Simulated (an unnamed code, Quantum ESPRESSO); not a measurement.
# WO3: band edges in two programs

Wanted: the same band-edge quantities of WO3 from two programs at one cell.

Method: DFT PBEsol, scalar-relativistic, plane waves, PseudoDojo stringent norm-conserving pseudopotentials, in the first sound run; inputs show where later runs differ, in Quantum ESPRESSO 7.5 and the unnamed code.

## 1. Set-up

The structure is cubic, space group Pm-3m (No. 221). The conventional cell has a = 3.796 Å, b = 3.796 Å, c = 3.796 Å, α = 90.00°, β = 90.00°, γ = 90.00°. Nearest to W lie 6 O at 1.90 Å. O has 2 W at 1.90 Å nearest. Farther neighbours and most contacts between anions are not listed.

## 2. Ground state, Quantum ESPRESSO

The self-consistent density of the unstrained cell, on which its band runs build.

Input file scf.in:

```
&CONTROL
  calculation = 'scf'
  prefix      = 'x'
  outdir      = './tmp'
  pseudo_dir  = './pseudo'
  tprnfor     = .true.
  tstress     = .true.
/
&SYSTEM
  ibrav       = 0
  nat         = 4
  ntyp        = 2
  ecutwfc     = 92.0
  occupations = 'fixed'
  nbnd        = 18
/
&ELECTRONS
  conv_thr         = 1.0d-12
  mixing_beta      = 0.7
  electron_maxstep = 100
/
ATOMIC_SPECIES
 W     183.8400  W.upf
 O      15.9990  O.upf
CELL_PARAMETERS angstrom
     3.796187789    0.000000000    0.000000000
     0.000000000    3.796187789    0.000000000
     0.000000000    0.000000000    3.796187789
ATOMIC_POSITIONS crystal
 W      0.000000000   0.000000000   0.000000000
 O      0.000000000   0.000000000   0.500000000
 O      0.000000000   0.500000000   0.000000000
 O      0.500000000   0.000000000   0.000000000
K_POINTS automatic
 8 8 8 0 0 0
```

Launch:

```console
> OMP_NUM_THREADS=1 mpirun -n 4 pw.x -nk 4 -in scf.in > scf.out
```

The log of the run:

```text
Program PWSCF v.7.5

     This program is part of the open-source Quantum ESPRESSO suite
     for quantum simulation of materials; please cite
         "P. Giannozzi et al., J. Phys.:Condens. Matter 21 395502 (2009);
         "P. Giannozzi et al., J. Phys.:Condens. Matter 29 465901 (2017);
         "P. Giannozzi et al., J. Chem. Phys. 152 154105 (2020);
     in publications or presentations arising from this work. More details at

     Message from routine setup:
     using ibrav=0 with symmetry is DISCOURAGED, use correct ibrav instead

     G-vector sticks info
     --------------------
     sticks:   dense  smooth     PW     G-vecs:    dense   smooth      PW
     Sum        1489    1489    437                43819    43819    6931

     Using Slab Decomposition

     bravais-lattice index     =            0
     lattice parameter (alat)  =       7.1738  a.u.
     unit-cell volume          =     369.1813 (a.u.)^3
     number of atoms/cell      =            4
     number of atomic types    =            2
     number of electrons       =        32.00
     number of Kohn-Sham states=           18
     kinetic-energy cutoff     =      92.0000  Ry
     charge density cutoff     =     368.0000  Ry
     scf convergence threshold =      1.0E-12
     mixing beta               =       0.7000
     number of iterations used =            8  plain     mixing
     Exchange-correlation= PBESOL
                           (   1   4  10   8   0   0   0)

     celldm(1)=   7.173755  celldm(2)=   0.000000  celldm(3)=   0.000000
     celldm(4)=   0.000000  celldm(5)=   0.000000  celldm(6)=   0.000000

     crystal axes: (cart. coord. in units of alat)
               a(1) = (   1.000000   0.000000   0.000000 )
               a(2) = (   0.000000   1.000000   0.000000 )
               a(3) = (   0.000000   0.000000   1.000000 )

     reciprocal axes: (cart. coord. in units 2 pi/alat)
               b(1) = (  1.000000  0.000000  0.000000 )
               b(2) = (  0.000000  1.000000  0.000000 )
               b(3) = (  0.000000  0.000000  1.000000 )

     PseudoPot. # 1 for W  read from file:
     ./pseudo/W.upf
     Pseudo is Norm-conserving + core correction, Zval = 14.0
     Using radial grid of 1396 points,  8 beta functions with:
                l(1) =   0
                l(2) =   0
                l(3) =   1
                l(4) =   1
                l(5) =   2
                l(6) =   2
                l(7) =   3
                l(8) =   3

     PseudoPot. # 2 for O  read from file:
     ./pseudo/O.upf
     Pseudo is Norm-conserving + core correction, Zval =  6.0
     Using radial grid of  936 points,  5 beta functions with:
                l(1) =   0
                l(2) =   0
                l(3) =   1
                l(4) =   1
                l(5) =   2

     atomic species   valence    mass     pseudopotential
     W                14.00   183.84000     W ( 1.00)
     O                 6.00    15.99900     O ( 1.00)

     48 Sym. Ops., with inversion, found

   Cartesian axes

     site n.     atom                  positions (alat units)
         1        W      tau(   1) = (   0.0000000   0.0000000   0.0000000  )
         2        O      tau(   2) = (   0.0000000   0.0000000   0.5000000  )
         3        O      tau(   3) = (   0.0000000   0.5000000   0.0000000  )
         4        O      tau(   4) = (   0.5000000   0.0000000   0.0000000  )

     number of k points=    35
                       cart. coord. in units 2pi/alat
        k(    1) = (   0.0000000   0.0000000   0.0000000), wk =   0.0039062
        k(    2) = (   0.0000000   0.0000000   0.1250000), wk =   0.0234375
        k(    3) = (   0.0000000   0.0000000   0.2500000), wk =   0.0234375
        k(    4) = (   0.0000000   0.0000000   0.3750000), wk =   0.0234375
        k(    5) = (   0.0000000   0.0000000  -0.5000000), wk =   0.0117188
        k(    6) = (   0.0000000   0.1250000   0.1250000), wk =   0.0468750
        k(    7) = (   0.0000000   0.1250000   0.2500000), wk =   0.0937500
        k(    8) = (   0.0000000   0.1250000   0.3750000), wk =   0.0937500
        k(    9) = (   0.0000000   0.1250000  -0.5000000), wk =   0.0468750
        k(   10) = (   0.0000000   0.2500000   0.2500000), wk =   0.0468750
        k(   11) = (   0.0000000   0.2500000   0.3750000), wk =   0.0937500
        k(   12) = (   0.0000000   0.2500000  -0.5000000), wk =   0.0468750
        k(   13) = (   0.0000000   0.3750000   0.3750000), wk =   0.0468750
        k(   14) = (   0.0000000   0.3750000  -0.5000000), wk =   0.0468750
        k(   15) = (   0.0000000  -0.5000000  -0.5000000), wk =   0.0117188
        k(   16) = (   0.1250000   0.1250000   0.1250000), wk =   0.0312500
[...]
k(   28) = (   0.2500000   0.2500000  -0.5000000), wk =   0.0468750
        k(   29) = (   0.2500000   0.3750000   0.3750000), wk =   0.0937500
        k(   30) = (   0.2500000   0.3750000  -0.5000000), wk =   0.0937500
        k(   31) = (   0.2500000  -0.5000000  -0.5000000), wk =   0.0234375
        k(   32) = (   0.3750000   0.3750000   0.3750000), wk =   0.0312500
        k(   33) = (   0.3750000   0.3750000  -0.5000000), wk =   0.0468750
        k(   34) = (   0.3750000  -0.5000000  -0.5000000), wk =   0.0234375
        k(   35) = (  -0.5000000  -0.5000000  -0.5000000), wk =   0.0039062

     Dense  grid:    43819 G-vectors     FFT dimensions: (  45,  45,  45)

     Initial potential from superposition of free atoms

     starting charge      31.9995, renormalised to      32.0000
     Starting wfcs are   22 randomized atomic wfcs

     per-process dynamical memory:    42.4 Mb

     Self-consistent Calculation

     iteration #  1     ecut=    92.00 Ry     beta= 0.70
     Davidson diagonalization with overlap
     ethr =  1.00E-02,  avg # of iterations =  2.0

     total energy              =    -249.82996301 Ry
     estimated scf accuracy    <       1.82200754 Ry

     iteration #  2     ecut=    92.00 Ry     beta= 0.70
     Davidson diagonalization with overlap
     ethr =  5.69E-03,  avg # of iterations =  6.1

     total energy              =    -249.69363182 Ry
     estimated scf accuracy    <       6.44563402 Ry

     iteration #  3     ecut=    92.00 Ry     beta= 0.70
     Davidson diagonalization with overlap
     ethr =  5.69E-03,  avg # of iterations =  4.6

     total energy              =    -250.80410935 Ry
     estimated scf accuracy    <       0.03528096 Ry

     iteration #  4     ecut=    92.00 Ry     beta= 0.70
     Davidson diagonalization with overlap
     ethr =  1.10E-04,  avg # of iterations =  5.0

     total energy              =    -250.81567821 Ry
[...]
iteration # 20     ecut=    92.00 Ry     beta= 0.70
     Davidson diagonalization with overlap
     ethr =  1.00E-13,  avg # of iterations =  1.0

     total energy              =    -250.82557484 Ry
     estimated scf accuracy    <          1.8E-12 Ry

     iteration # 21     ecut=    92.00 Ry     beta= 0.70
     Davidson diagonalization with overlap
     ethr =  1.00E-13,  avg # of iterations =  1.0

     total energy              =    -250.82557484 Ry
     estimated scf accuracy    <          1.8E-12 Ry

     iteration # 22     ecut=    92.00 Ry     beta= 0.70
     Davidson diagonalization with overlap
     ethr =  1.00E-13,  avg # of iterations =  1.0

     total energy              =    -250.82557484 Ry
     estimated scf accuracy    <          1.4E-12 Ry

     iteration # 23     ecut=    92.00 Ry     beta= 0.70
     Davidson diagonalization with overlap
     ethr =  1.00E-13,  avg # of iterations =  1.0

     total energy              =    -250.82557484 Ry
     estimated scf accuracy    <          1.1E-12 Ry

     iteration # 24     ecut=    92.00 Ry     beta= 0.70
     Davidson diagonalization with overlap
     ethr =  1.00E-13,  avg # of iterations =  1.0

     total energy              =    -250.82557484 Ry
     estimated scf accuracy    <          1.5E-12 Ry

     iteration # 25     ecut=    92.00 Ry     beta= 0.70
     Davidson diagonalization with overlap
     ethr =  1.00E-13,  avg # of iterations =  1.0

     End of self-consistent calculation

          k = 0.0000 0.0000 0.0000 (  5449 PWs)   bands (ev):

   -68.7094 -32.9166 -32.9166 -32.9166 -12.3316 -11.5142 -11.5142   2.9129
     2.9129   2.9129   4.8442   4.8442   4.8442   4.9834   4.9834   4.9834
     6.6334   6.6334

          k = 0.0000 0.0000 0.1250 (  5502 PWs)   bands (ev):

   -68.7093 -32.9282 -32.9160 -32.9160 -12.2544 -11.5109 -11.3983   2.3998
     2.8846   2.8846   4.3459   4.3459   4.4949   4.7984   4.9421   4.9421
     6.6416   7.3972

          k = 0.0000 0.0000 0.2500 (  5490 PWs)   bands (ev):

   -68.7091 -32.9559 -32.9147 -32.9147 -12.1269 -11.5029 -11.0163   0.9754
     2.7640   2.7640   3.6984   3.6984   3.9385   4.6900   4.9460   4.9460
     6.6617   8.6703

          k = 0.0000 0.0000 0.3750 (  5510 PWs)   bands (ev):

   -68.7089 -32.9835 -32.9134 -32.9134 -12.0541 -11.4949 -10.4963  -0.4574
     2.5430   2.5430   3.4060   3.4060   3.6457   4.5846   4.9530   4.9530
     6.6819   9.7503

          k = 0.0000 0.0000-0.5000 (  5478 PWs)   bands (ev):

   -68.7088 -32.9948 -32.9129 -32.9129 -12.0327 -11.4915 -10.2372  -1.0515
     2.4294   2.4294   3.3430   3.3430   3.5493   4.5418   4.9560   4.9560
     6.6904  10.1859

          k = 0.0000 0.1250 0.1250 (  5505 PWs)   bands (ev):

   -68.7092 -32.9277 -32.9275 -32.9155 -12.1691 -11.4443 -11.3534   2.3706
     2.3888   2.8621   3.6807   4.1763   4.5535   4.5738   4.6492   4.9308
     7.3394   7.4637

          k = 0.0000 0.1250 0.2500 (  5495 PWs)   bands (ev):

   -68.7090 -32.9554 -32.9263 -32.9142 -12.0313 -11.4099 -11.0072   0.9768
     2.2662   2.7590   2.9775   3.6158   4.1851   4.4808   4.6385   4.9339
     7.4111   8.6771

          k = 0.0000 0.1250 0.3750 (  5501 PWs)   bands (ev):

   -68.7088 -32.9829 -32.9250 -32.9129 -11.9570 -11.3985 -10.4908  -0.4550
     2.0178   2.5502   2.7303   3.3269   3.9355   4.4773   4.6539   4.8606
     7.4285   9.7541

          k = 0.0000 0.1250-0.5000 (  5488 PWs)   bands (ev):

[...]
7.4354  10.1891

          k = 0.0000 0.2500 0.2500 (  5489 PWs)   bands (ev):

[...]
8.5990   8.7653

          k = 0.0000 0.2500 0.3750 (  5487 PWs)   bands (ev):

[...]
8.6890   9.7638

          k = 0.0000 0.2500-0.5000 (  5492 PWs)   bands (ev):

[...]
8.6959  10.1968

          k = 0.0000 0.3750 0.3750 (  5498 PWs)   bands (ev):

[...]
9.7318   9.8061

          k = 0.0000 0.3750-0.5000 (  5494 PWs)   bands (ev):

[...]
9.7723  10.2047

          k = 0.0000-0.5000-0.5000 (  5472 PWs)   bands (ev):

[...]
10.2080  10.2080

          k = 0.1250 0.1250 0.1250 (  5491 PWs)   bands (ev):

[...]
7.7332   7.9141

          k = 0.1250 0.1250 0.2500 (  5493 PWs)   bands (ev):

[...]
k = 0.1250 0.1250 0.3750 (  5505 PWs)   bands (ev):

[...]
k = 0.1250 0.1250-0.5000 (  5514 PWs)   bands (ev):

[...]
k = 0.1250 0.2500 0.2500 (  5499 PWs)   bands (ev):

[...]
k = 0.1250 0.2500 0.3750 (  5494 PWs)   bands (ev):

[...]
k = 0.1250 0.2500-0.5000 (  5502 PWs)   bands (ev):

[...]
k = 0.1250 0.3750 0.3750 (  5503 PWs)   bands (ev):

[...]
k = 0.1250 0.3750-0.5000 (  5502 PWs)   bands (ev):

[...]
k = 0.1250-0.5000-0.5000 (  5492 PWs)   bands (ev):

[...]
k = 0.2500 0.2500 0.2500 (  5497 PWs)   bands (ev):

[...]
k = 0.2500 0.2500 0.3750 (  5509 PWs)   bands (ev):

[...]
k = 0.2500 0.2500-0.5000 (  5528 PWs)   bands (ev):

[...]
9.5763  10.6589

          k = 0.2500 0.3750 0.3750 (  5511 PWs)   bands (ev):

[...]
10.3123  10.4232

          k = 0.2500 0.3750-0.5000 (  5524 PWs)   bands (ev):

[...]
10.3771  10.7390

          k = 0.2500-0.5000-0.5000 (  5512 PWs)   bands (ev):

[...]
10.7486  10.7486

          k = 0.3750 0.3750 0.3750 (  5526 PWs)   bands (ev):

   -68.7079 -32.9769 -32.9766 -32.9766 -10.5565 -10.4036 -10.4036  -0.5725
    -0.5725   0.0185   0.8810   0.9357   0.9357   5.7347   5.7347   5.8419
    10.9064  11.0506

          k = 0.3750 0.3750-0.5000 (  5538 PWs)   bands (ev):

   -68.7078 -32.9880 -32.9762 -32.9761 -10.5006 -10.3986 -10.1721  -1.0730
    -0.5675  -0.0863   0.7138   0.7583   0.9313   5.7725   5.8439   5.9261
    11.0059  11.2725

          k = 0.3750-0.5000-0.5000 (  5520 PWs)   bands (ev):

   -68.7078 -32.9874 -32.9874 -32.9756 -10.4447 -10.1666 -10.1666  -1.1693
    -0.9369  -0.2299   0.5600   0.7507   0.7507   5.8869   5.8869   6.0333
    11.3221  11.3221

          k =-0.5000-0.5000-0.5000 (  5520 PWs)   bands (ev):

   -68.7077 -32.9868 -32.9868 -32.9868 -10.1611 -10.1611 -10.1611  -1.1673
    -1.1673  -0.6185   0.5750   0.5750   0.5750   6.0350   6.0350   6.0350
    11.6175  11.6175

     highest occupied, lowest unoccupied level (ev):     6.0350    6.6334

!    total energy              =    -250.82557484 Ry
     estimated scf accuracy    <          7.9E-15 Ry

     The total energy is the sum of the following terms:
     one-electron contribution =    -122.25893840 Ry
     hartree contribution      =      73.40629728 Ry
     xc contribution           =     -57.45825044 Ry
     ewald contribution        =    -144.51468328 Ry

     convergence has been achieved in  25 iterations

     Forces acting on atoms (cartesian axes, Ry/au):

     atom    1 type  1   force =     0.00000000    0.00000000    0.00000000
     atom    2 type  2   force =     0.00000000    0.00000000    0.00000000
     atom    3 type  2   force =     0.00000000    0.00000000    0.00000000
     atom    4 type  2   force =     0.00000000    0.00000000    0.00000000

     Total force =     0.000000     Total SCF correction =     0.000000

     Computing stress (Cartesian axis) and pressure

          total   stress  (Ry/bohr**3)                   (kbar)     P=        0.00
   0.00000001   0.00000000   0.00000000            0.00        0.00        0.00
   0.00000000   0.00000001   0.00000000            0.00        0.00        0.00
   0.00000000   0.00000000   0.00000001            0.00        0.00        0.00

     Writing all to output data dir ./tmp/x.save/ :
     XML data file, charge density, pseudopotentials, collected wavefunctions

   JOB DONE.
```

The job ended after 29 s (4 MPI ranks of Arm Neoverse V2, shared host; peak memory 0.1 GiB; 2 min of CPU time).

This step gave:

| Item | Value |
| --- | --- |
| free energy | -3412.6558 eV |
| energy per atom | -853.1639 eV |
| volume per atom | 13.68 Å³ |
| pressure | 0 GPa |
| gap on the ground-state mesh | 0.5984 eV |

At this level the gap is 0.60 eV on the k-mesh of the self-consistent run, which can miss the band edges.

(Part 1 of 4 ends here.)

[Launcher and loader lines and one remark on files are left out of these logs.]

[Logs are printed without paths, hosts, clocks, repeated set-up lines and the standing remarks that a program may print on its own settings, such as how far it seeks lower states.]

[Hosts, paths, dates, database ids (printed as entryN), source tags and the programs' standing remarks are cut or masked in the printed files.]
